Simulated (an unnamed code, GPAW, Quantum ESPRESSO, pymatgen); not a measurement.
## Which functional reproduces the cell of TiSb2?

A determination of TiSb2 (doi:10.1021/ic070284p, 2007; from the Crystallography Open Database) has the symmetry I4/mcm by its coordinates and, in the standard setting, a = 6.6600 Å, c = 5.8180 Å, at 293 K. Of 1 other database entry left by a screen for date, conditions and known doubts (one for each paper, copies merged, outliers from papers on other subjects dropped), 1 agrees within 0.3 % on the edges; its volume differs by -0.4 %. The calculations give a static lattice, without the thermal and zero-point expansion that the measured cell holds, so a cell somewhat smaller than measured can be the better one. How near does each level of theory come, and at what cost?

Main program and level: unnamed code; plane-wave DFT, scalar-relativistic, without spin-orbit coupling; levels PBEsol, LDA, r2SCAN, r2SCAN+rVV10 and PBEsol-D3(BJ), program as each step says.

### 1. Starting point

It takes space group I4/mcm (No. 140, tetragonal). Conventional cell: a = 6.660 Å, b = 6.660 Å, c = 5.818 Å, α = 90.00°, β = 90.00°, γ = 90.00°. Nearest to Ti lie 2 Ti at 2.91 Å and 8 Sb at 2.92 Å. Nearest to Sb lie 1 Sb at 2.85 Å and 4 Ti at 2.92 Å. Farther neighbours are not listed.

### 2. PBEsol, the base run

PBEsol is the base level; it sets the cell against which the other runs are read. The cutoff is 420 eV.

input.yaml

```yaml
crystal:
  lattice:
    - [-3.33, 3.33, 2.909]
    - [3.33, -3.33, 2.909]
    - [3.33, 3.33, -2.909]
  atoms:
    - { symbol: Ti, position: [0.25, 0.25, 0.0] }
    - { symbol: Ti, position: [0.75, 0.75, 0.0] }
    - { symbol: Sb, position: [0.65156, 0.15156, 0.80312] }
    - { symbol: Sb, position: [0.15156, 0.34844, 0.5] }
    - { symbol: Sb, position: [0.34844, 0.84844, 0.19688] }
    - { symbol: Sb, position: [0.84844, 0.65156, 0.5] }
kpoints:
  mp_grid: { grid: [8, 8, 8] }
scf:
  occupations: { method: fermi_dirac, width: 0.05 }
hamiltonian:
  xc: pbesol
  pseudopotentials: { kind: paw, paw: { folder: soft_1 }, xc_functional: pbe }
relax:
  f_tol: 0.01
  max_steps: 60
  cell: { stress_tol: 0.02 }
output:
  forces: true
  stress: true
  write_density: true
  write_potential: true
  elf: true
  volumetric_format: npy
```

Started as:

```
$ dft run input.yaml --threads 4 --pin off --max-ram 10240MiB --backend cpu --events-out ev --progress --plain --runs-dir out
```

Numbers of over 12 decimals in the logs are rounded to 6 here.

The program printed:

```text
Engine: dft, aarch64-unknown-linux-gnu
Pseudopotentials: kind: paw
Pseudopotential: Ti, paw, valence charge 12, recommended cutoff 420 eV (normal), soft_1/Ti.paw
Pseudopotential: Sb, paw, valence charge 15, recommended cutoff 420 eV (normal), soft_1/Sb.paw
Functional definition: PBEsol
  exchange = pbesol_x
  correlation = pbesol_c
Crystal: 6 atoms, lattice volume = 129.030 Å³
Basis set: ecut = 420 eV, 2513 PW (Γ), exchange–correlation on 80×80×80 points (8 copies of the dense FFT grid, shifted against one another)
Bands: 51, of which v1, the nominal top of the filled ones, is band 42 counted from 1 (41 counted from 0)
Symmetry: 16 space group operations
Space group: I4/mcm (ITA 140), of the structure as read, at distance tolerance 5.1e-5 Å
k-points: 59 of 512
Non-local potential: Ti, projectors of the file, l = 0: 3, l = 1: 2, l = 2: 3, l = 3: 1
Non-local potential: Sb, projectors of the file, l = 0: 2, l = 1: 2, l = 2: 2, l = 3: 1
PAW form: soft (Blöchl's): semilocal exchange-correlation on the pseudo side does not see the compensation charge
PAW frozen core: Ti, regenerated for the run's functional, and the local potential with it (the file was generated under x = pbe(κ = 0.804, μ = 0.219515), c = pbe(β = 0.066725))
PAW frozen core: Sb, regenerated for the run's functional, and the local potential with it (the file was generated under x = pbe(κ = 0.804, μ = 0.219515), c = pbe(β = 0.066725))
PAW one-centre angular grid: Ti, 590 points (default); XC on 64 Gauss nodes
PAW one-centre angular grid: Sb, 590 points (default); XC on 64 Gauss nodes
Initial density: superposition of atomic densities (chi_scale 0.1, normalization cell, long waves kept (reshape's long-wave potential 0.00 eV rms))
Initial wavefunctions: pseudopotential atomic-orbital guess
Functional: x = pbesol(κ = 0.804, μ = 0.123457), c = pbesol(β = 0.046)
SCF iter   1: F=—  HF=-30588.923440 eV  |F-HF|=—  |Δ(HF+E_count)|=         —  Δρ=1.17e-1  dr2=4.80e1  ethr=3.10e-3  ⟨swp⟩=6.8  Hψ=10915  notcnv=0  defer=1
preconditioner: auto → Kerker (q_TF=auto, 2.540 Å⁻¹)  [metal: Δε(μ)=0.018 eV  Ē_g=18.729 eV  σ=0.050 eV  W_gap=0.09  n_scr=42 (ndim 8)  ℏωp=27.0 eV  f_vac=0.000  D(μ)=3.87/eV (n_scr^D=18)]
SCF iter   2: F=—  HF=-30585.296633 eV  |F-HF|=—  |Δ(HF+E_count)|=    3.63e0  Δρ=5.92e-2  dr2=1.48e1  ethr=3.10e-3  ⟨swp⟩=3.2  Hψ=4954  notcnv=0  defer=50
SCF iter   3: F=—  HF=-30583.358533 eV  |F-HF|=—  |Δ(HF+E_count)|=    1.94e0  Δρ=1.32e-2  dr2=7.78e-1  ethr=3.10e-3  ⟨swp⟩=3.4  Hψ=5206  notcnv=0  defer=49
SCF iter   4: F=—  HF=-30583.249454 eV  |F-HF|=—  |Δ(HF+E_count)|=   1.09e-1  Δρ=2.56e-3  dr2=8.56e-3  ethr=9.26e-4  ⟨swp⟩=2.7  Hψ=4045  notcnv=0  defer=65
SCF iter   5: F=—  HF=-30583.249811 eV  |F-HF|=—  |Δ(HF+E_count)|=   3.57e-4  Δρ=6.63e-4  dr2=7.36e-4  ethr=1.02e-5  ⟨swp⟩=2.1  Hψ=4256  notcnv=0  defer=65
SCF iter   6: F=—  HF=-30583.249692 eV  |F-HF|=—  |Δ(HF+E_count)|=   1.19e-4  Δρ=1.85e-4  dr2=6.95e-5  ethr=8.77e-7  ⟨swp⟩=2.2  Hψ=3802  notcnv=0  defer=65
SCF iter   7: F=—  HF=-30583.249674 eV  |F-HF|=—  |Δ(HF+E_count)|=   1.74e-5  Δρ=3.97e-5  dr2=2.08e-6  ethr=8.27e-8  ⟨swp⟩=2.0  Hψ=4938  notcnv=0  defer=65
SCF iter   8: F=—  HF=-30583.249674 eV  |F-HF|=—  |Δ(HF+E_count)|=   5.71e-7  Δρ=1.24e-5  dr2=2.09e-7  ethr=2.47e-9  ⟨swp⟩=2.0  Hψ=5221  notcnv=0  defer=65
SCF iter   9: F=-30583.249674 eV  HF=-30583.249674 eV  |F-HF|=2.77e-9  |Δ(HF+E_count)|=   5.36e-8  Δρ=2.56e-6  dr2=7.11e-9  ethr=1.19e-10  ⟨swp⟩=8.1  Hψ=16996  notcnv=0
SCF 1 converged in 9 iterations: F = -30583.249674 eV  dr2 = 7.11e-9
  greatest PAW one-centre occupation: 0.998 electrons in one spin orbital (limit 2), on the Ti atom at site 1 (counted from 0), in its partial waves of l = 0
relax step   1: F+E_penalty+E_count = -30583.24967386 eV  Δ(F+E_penalty+E_count) = +0.000e0 eV  max|allowed force component| = 1.199e-1 eV/Å  Δτ_max = 0.0000 Å  P = -2.230 GPa  Ω = 129.030 Å³  (9 SCF iters, dr2 threshold 1.00e-7 eV, accepted)
[...]
relax step   2: F+E_penalty+E_count = -30583.24094380 eV  Δ(F+E_penalty+E_count) = +8.730e-3 eV  max|allowed force component| = 1.631e-1 eV/Å  Δτ_max = 0.0321 Å  P = +3.042 GPa  Ω = 122.123 Å³  energy of the carried Pulay correction = +1.048e-3 eV  (7 SCF iters, dr2 threshold 6.00e-7 eV, rejected (line search))
[...]
relax step   3: F+E_penalty+E_count = -30583.28218956 eV  Δ(F+E_penalty+E_count) = -3.252e-2 eV  max|allowed force component| = 1.022e-2 eV/Å  Δτ_max = 0.0124 Å  P = -0.259 GPa  Ω = 126.121 Å³  energy of the carried Pulay correction = +4.346e-4 eV  (10 SCF iters, accepted)
[...]
relax step   4: F+E_penalty+E_count = -30583.28267508 eV  Δ(F+E_penalty+E_count) = -4.855e-4 eV  max|allowed force component| = 8.959e-3 eV/Å  Δτ_max = 0.0001 Å  P = +0.008 GPa  Ω = 125.741 Å³  energy of the carried Pulay correction = +4.920e-4 eV  (6 SCF iters, dr2 threshold 4.29e-7 eV, accepted)
[...]
relax step   5: F+E_penalty+E_count = -30583.28272355 eV  Δ(F+E_penalty+E_count) = -4.847e-5 eV  max|allowed force component| = 5.024e-3 eV/Å  Δτ_max = 0.0016 Å  P = -0.010 GPa  Ω = 125.768 Å³  energy of the carried Pulay correction = +4.879e-4 eV  (6 SCF iters, accepted)
[...]
relax step   6: F+E_penalty+E_count = -30583.28221444 eV  Δ(F+E_penalty+E_count) = +5.091e-4 eV  max|allowed force component| = 5.052e-3 eV/Å  Δτ_max = 0.0000 Å  P = -0.008 GPa  Ω = 125.768 Å³  stress off target by 1.11e-2 GPa  SCF on the basis re-selected at this cell (its energy is not comparable with the rows above)  (9 SCF iters)
basis re-selected at this cell: Δ(F+E_penalty+E_count) = +5.091e-4 eV, ΔP = +0.002 GPa vs the last step (what re-selecting the basis moved, of the pressure what is left beyond the Pulay correction that the steps carried, after the strain that the cell walked since its last selection, with what the two solves' SCF thresholds leave and, on support functions, any second-order correction that the steps lacked; it is no m [...]
SCF converged after 9 iterations
Free energy (F): -30583.282214 eV
Harris-Foulkes:  -30583.282214 eV  (|F-HF|=0.00e0)
Internal energy: -30583.269071 eV  (E = F + TS)
E sigma→0 (E₀):  -30583.275643 eV
Entropy (-TS):   -0.013144 eV (-2.191 meV/atom)
Fermi energy:    14.172540 eV
--- Per-component energies (eV) ---
  E_band       = -723.479203
  E_kinetic    = 1224.186192
  E_local      = -6995.879798  (includes V_loc(G=0)·N_el)
  E_nonlocal   = 1695.745450
  E_hartree    = 2899.190217
  E_xc         = -626.898489
  E_vxc        = -658.359766  (∫ρ·V_xc dr)
  E_paw        = -19912.749201  (= ΣΔE_a)
  E_vpaw       = -1787.552108  (= ΣTr[D̂ρ^β])
  E_aug_tail   = 0.000391  (compensation charges beyond the density's cutoff)
  E_ewald      = -8868.470023
  E_core_change = 1.606189  (= ΣΔE_core)
  E_smearing   = -0.013144  (= −TS)
  E_closure    = -0.000000  (closes the sum)
  Σ components = -30583.282214   (vs F -30583.282214, Δ=0.00e0)
--- Forces (eV/Å), atoms counted from 1 ---
  atom   1  Ti     0.00000000    -0.00000000     0.00000000
  atom   2  Ti    -0.00000000     0.00000000     0.00000000
  atom   3  Sb    -0.00505232    -0.00505232     0.00000000
  atom   4  Sb     0.00505232    -0.00505232     0.00000000
  atom   5  Sb     0.00505232     0.00505232     0.00000000
  atom   6  Sb    -0.00505232     0.00505232    -0.00000000
  max |Σ_I F_I| component: 6.94e-18 eV/Å
--- Stress (GPa, compression-positive) ---
       -0.011076       0.000000       0.000000
        0.000000      -0.011076       0.000000
        0.000000      -0.000000      -0.001626
  P = ⅓ Tr σ = -0.0079 GPa (-0.079 kbar)
--- Band table (eV; the first three rows and the last of 59) ---
  k-point 0: bands = [... 38 lower, 11.0729, 11.7036, 12.4538, 13.2499, 14.5425, 14.9873, 15.6316, 15.6316, ... 5 higher]
  k-point 1: bands = [... 38 lower, 11.6184, 11.6675, 12.3445, 13.1488, 14.7827, 15.1371, 15.4816, 15.7706, ... 5 higher]
  k-point 2: bands = [... 38 lower, 12.0798, 12.2916, 12.4135, 12.9373, 14.8679, 15.2114, 15.7197, 15.9544, ... 5 higher]
  k-point 58: bands = [... 38 lower, 13.5210, 13.5948, 13.6410, 14.7645, 14.7645, 14.8311, 14.9539, 16.1723, ... 5 higher]
--- Relaxed structure (5 steps of the walk, 4 accepted, 1 SCFs on fresh bases) ---
  F+E_penalty+E_count = -30583.28221444 eV   max|allowed force component| = 5.052e-3 eV/Å   (the final SCF, on the basis selected at the relaxed cell)
  cell:  # Å, volume = 125.7681 Å³
    - [-3.317959, 3.317959, 2.856068]
    - [3.317959, -3.317959, 2.856068]
    - [3.317959, 3.317959, -2.856068]
  atoms:
    - { symbol: Ti, position: [0.25, 0.25, 0] }
    - { symbol: Ti, position: [0.75, 0.75, 0] }
    - { symbol: Sb, position: [0.653053, 0.153053, 0.806106] }
    - { symbol: Sb, position: [0.153053, 0.346947, 0.500000] }
    - { symbol: Sb, position: [0.346947, 0.846947, 0.193894] }
    - { symbol: Sb, position: [0.846947, 0.653053, 0.500000] }
```

Wall time 38 s (4 threads of Arm Neoverse V1, shared host); peak memory 0.67 GiB.

The PAW files were generated with PBE; the program regenerates their frozen core and local potential for this functional.

Relaxation path:

| step | energy less that of the first step (eV) | largest force component (eV/Å) | pressure (GPa) | volume (Å³) |
| --- | --- | --- | --- | --- |
| 1 | 0.0000 | 0.1199 | -2.23 | 129.03 |
| 2 | 0.0087 | 0.1631 | 3.04 | 122.12 |
| 3 | -0.0325 | 0.0102 | -0.26 | 126.12 |
| 4 | -0.0330 | 0.0090 | 0.01 | 125.74 |
| 5 | -0.0331 | 0.0050 | -0.01 | 125.77 |
| 6* | -0.0325 | 0.0051 | -0.01 | 125.77 |

Relaxation steps marked * repeat the geometry before them on a plane-wave basis chosen anew for their cell, so energy and pressure can jump there. Relaxation step 2 was tried and not accepted.

The run keeps the 16 symmetry operations that it works with, so distortions that break them were not tested.

| conventional cell, symmetrised | before | after | change |
| --- | --- | --- | --- |
| a (Å) | 6.660 | 6.636 | -0.4 % |
| b (Å) | 6.660 | 6.636 | -0.4 % |
| c (Å) | 5.818 | 5.712 | -1.8 % |
| volume (Å³/atom) | 21.51 | 20.96 | -2.5 % |

The atoms that moved most (Å, as changes of fractional coordinates times the final cell):

| atom | dx | dy | dz | length |
| --- | --- | --- | --- | --- |
| Sb3 | 0.010 | 0.010 | 0.000 | 0.014 |
| Sb6 | 0.010 | -0.010 | 0.000 | 0.014 |
| Sb5 | -0.010 | -0.010 | 0.000 | 0.014 |
| Sb4 | -0.010 | 0.010 | 0.000 | 0.014 |

The relaxed structure:

```cif
data_structure
_symmetry_space_group_name_H-M 'P 1'
_symmetry_Int_Tables_number 1
_cell_length_a 5.4932
_cell_length_b 5.4932
_cell_length_c 5.4932
_cell_angle_alpha 105.684
_cell_angle_beta 105.684
_cell_angle_gamma 117.345
_cell_volume 125.77
loop_
_atom_site_label
_atom_site_type_symbol
_atom_site_fract_x
_atom_site_fract_y
_atom_site_fract_z
_atom_site_occupancy
Ti1 Ti 0.25000 0.25000 0.00000 1
Ti2 Ti 0.75000 0.75000 0.00000 1
Sb3 Sb 0.65305 0.15305 0.80611 1
Sb4 Sb 0.15305 0.34695 0.50000 1
Sb5 Sb 0.34695 0.84695 0.19389 1
Sb6 Sb 0.84695 0.65305 0.50000 1
```

Conventional cell: a = 6.6359 Å (-0.36 %), c = 5.7121 Å (-1.82 %); volume 20.961 Å³ an atom.

PBEsol: volume error -2.5 %.

Valence density in the ab plane of the conventional cell at fractional z = 0.000, with atoms of Sb within 0.2 Å of it. It is the smooth field of the valence electrons, not physical close to the nuclei.

Ten steps, logarithmic in the rise over the least value, from '0' (0 e/Å³) to '9' (14 e/Å³), each cell a mean:
```
111111112245532111
111000001368863111
112110001479973110
223321001368863101
257752101245531001
379973101122210001
379973211111100001
357752111111000011
233322111111112222
211111011111234543
210000111111247874
200001111101259985
200013332101258974
100136763100125543
101258985200012222
111258985200001111
111246764210000011
111123432222211111
```
Columns run along a (6.6 Å), rows up along b (6.6 Å), edges of the conventional cell, whose origin can differ from the input's. Atoms in or near the plane, at fractional coordinates: Sb at (0.15, 0.65), Sb at (0.35, 0.15), Sb at (0.85, 0.35), Sb at (0.65, 0.85).

ELF in the ab plane of the conventional cell at fractional z = 0.000, with atoms of Sb within 0.2 Å of it. It is the smooth field of the valence electrons, not physical close to the nuclei.

Ten even steps from '0' (0.05) to '9' (0.65), each cell a mean:
```
545555579853458864
566532247520037965
798742125510015765
876554225520035646
642245435754355325
520025755897653125
520026865688631136
642247964555543468
965568755545776579
986556554457974347
763224666558841014
541136798657730003
631355578745641014
743553135632454347
756630004531246789
558740003641125787
458952125874334555
556875558986567654
```
Columns run along a (6.6 Å), rows up along b (6.6 Å), edges of the conventional cell, whose origin can differ from the input's. Atoms in or near the plane, at fractional coordinates: Sb at (0.15, 0.65), Sb at (0.35, 0.15), Sb at (0.85, 0.35), Sb at (0.65, 0.85).

### 3. LDA

The local density approximation comes next; it usually gives cells that are too small.

input.yaml, as its differences from that of step 2:

```diff
@@ -17,3 +17,3 @@
 hamiltonian:
-  xc: pbesol
+  xc: lda
   pseudopotentials: { kind: paw, paw: { folder: soft_1 }, xc_functional: pbe }
@@ -26,5 +26 @@
   stress: true
-  write_density: true
-  write_potential: true
-  elf: true
-  volumetric_format: npy
```

The program printed:

```text
[...]
Crystal: 6 atoms, lattice volume = 129.030 Å³
Basis set: ecut = 420 eV, 2513 PW (Γ)
Bands: 51, of which v1, the nominal top of the filled ones, is band 42 counted from 1 (41 counted from 0)
Symmetry: 16 space group operations
[...]
k-points: 59 of 512
[...]
cell:  # Å, volume = 122.7353 Å³
    - [-3.289651, 3.289651, 2.835370]
    - [3.289651, -3.289651, 2.835370]
    - [3.289651, 3.289651, -2.835370]
  atoms:
    - { symbol: Ti, position: [0.25, 0.25, 0] }
    - { symbol: Ti, position: [0.750000, 0.750000, 0] }
    - { symbol: Sb, position: [0.653310, 0.153310, 0.806620] }
    - { symbol: Sb, position: [0.153310, 0.346690, 0.5] }
    - { symbol: Sb, position: [0.346690, 0.846690, 0.193380] }
    - { symbol: Sb, position: [0.846690, 0.653310, 0.5] }
[key lines of the parts left out:]
SCF converged after 6 iterations
Free energy (F): -30247.059524 eV
Fermi energy:    14.416811 eV
P = ⅓ Tr σ = 0.0016 GPa (0.016 kbar)
```

The job ended after 35 s (4 threads; peak memory 0.64 GiB; 2.3 min of CPU time).

Conventional cell: a = 6.5793 Å (-1.21 %), c = 5.6707 Å (-2.53 %); volume 20.456 Å³ an atom.

LDA: volume error -4.9 %, against -2.5 % for PBEsol; the edges move by 0.85 % at most.

### 4. PBEsol, fixed cell

Holding the measured cell shows how hard the functional pushes on it, and relaxing the atoms shows whether the given positions are at rest.

input.yaml, as its differences from that of step 3:

```diff
@@ -17,3 +17,3 @@
 hamiltonian:
-  xc: lda
+  xc: pbesol
   pseudopotentials: { kind: paw, paw: { folder: soft_1 }, xc_functional: pbe }
@@ -22,3 +22,2 @@
   max_steps: 60
-  cell: { stress_tol: 0.02 }
 output:
```

The program printed:

```text
[...]
F+E_penalty+E_count = -30583.25400347 eV   max|allowed force component| = 2.231e-3 eV/Å
  atoms:
    - { symbol: Ti, position: [0.250000, 0.250000, 0] }
    - { symbol: Ti, position: [0.750000, 0.750000, 0] }
    - { symbol: Sb, position: [0.652907, 0.152907, 0.805815] }
    - { symbol: Sb, position: [0.152907, 0.347093, 0.5] }
    - { symbol: Sb, position: [0.347093, 0.847093, 0.194185] }
    - { symbol: Sb, position: [0.847093, 0.652907, 0.5] }
[key lines of the parts left out:]
SCF converged after 6 iterations
Free energy (F): -30583.254003 eV
Fermi energy:    13.697137 eV
P = ⅓ Tr σ = -2.2937 GPa (-22.937 kbar)
```

It took 14 s on 4 threads; peak memory 0.66 GiB; 56 s of CPU time.

Fixed cell: the pressure is -2.3 GPa, so this level wants a smaller cell; atoms move by 0.013 Å at most.

### 5. r2SCAN

One rung up, r2SCAN tells covalent, metallic and weak bonds apart. The cutoff is 500 eV.

input.yaml, as its differences from that of step 4:

```diff
@@ -17,4 +17,4 @@
 hamiltonian:
-  xc: pbesol
-  pseudopotentials: { kind: paw, paw: { folder: soft_1 }, xc_functional: pbe }
+  xc: r2scan
+  pseudopotentials: { kind: paw, paw: { folder: soft_1 } }
 relax:
@@ -22,2 +22,3 @@
   max_steps: 60
+  cell: { stress_tol: 0.02 }
 output:
```

The program printed:

```text
[...]
Crystal: 6 atoms, lattice volume = 129.030 Å³
Basis set: ecut = 500 eV, 3251 PW (Γ), exchange–correlation on 180×180×180 points (64 copies of the dense FFT grid, shifted against one another)
Bands: 51, of which v1, the nominal top of the filled ones, is band 42 counted from 1 (41 counted from 0)
Symmetry: 16 space group operations
[...]
k-points: 59 of 512
[...]
cell:  # Å, volume = 130.1765 Å³
    - [-3.348008, 3.348008, 2.903352]
    - [3.348008, -3.348008, 2.903352]
    - [3.348008, 3.348008, -2.903352]
  atoms:
    - { symbol: Ti, position: [0.250000, 0.250000, 0] }
    - { symbol: Ti, position: [0.75, 0.75, 0] }
    - { symbol: Sb, position: [0.651835, 0.151835, 0.803671] }
    - { symbol: Sb, position: [0.151835, 0.348165, 0.5] }
    - { symbol: Sb, position: [0.348165, 0.848165, 0.196329] }
    - { symbol: Sb, position: [0.848165, 0.651835, 0.5] }
[key lines of the parts left out:]
SCF converged after 6 iterations
Free energy (F): -31008.068250 eV
Fermi energy:    13.686925 eV
P = ⅓ Tr σ = 0.0009 GPa (0.009 kbar)
```

Wall time 64 s (4 threads); peak memory 1.1 GiB.

The PAW files were generated with PBE; the program regenerates their frozen core for this functional.

Conventional cell: a = 6.6960 Å (+0.54 %), c = 5.8067 Å (-0.19 %); volume 21.696 Å³ an atom.

r2SCAN: volume error +0.9 %, against -2.5 % for PBEsol; the edges move by 1.66 % at most.

[end of part 1 of 2]

[Logs are printed without paths, hosts, clocks, repeated set-up lines and the standing remarks that a program may print on its own settings, such as how far it seeks lower states.]

[Hosts, paths, dates, database ids (printed as entryN), source tags and the programs' standing remarks are cut or masked in the printed files.]

[Quantum ESPRESSO's closing line is left out.]

[This study's Quantum ESPRESSO runs used version 7.5.]
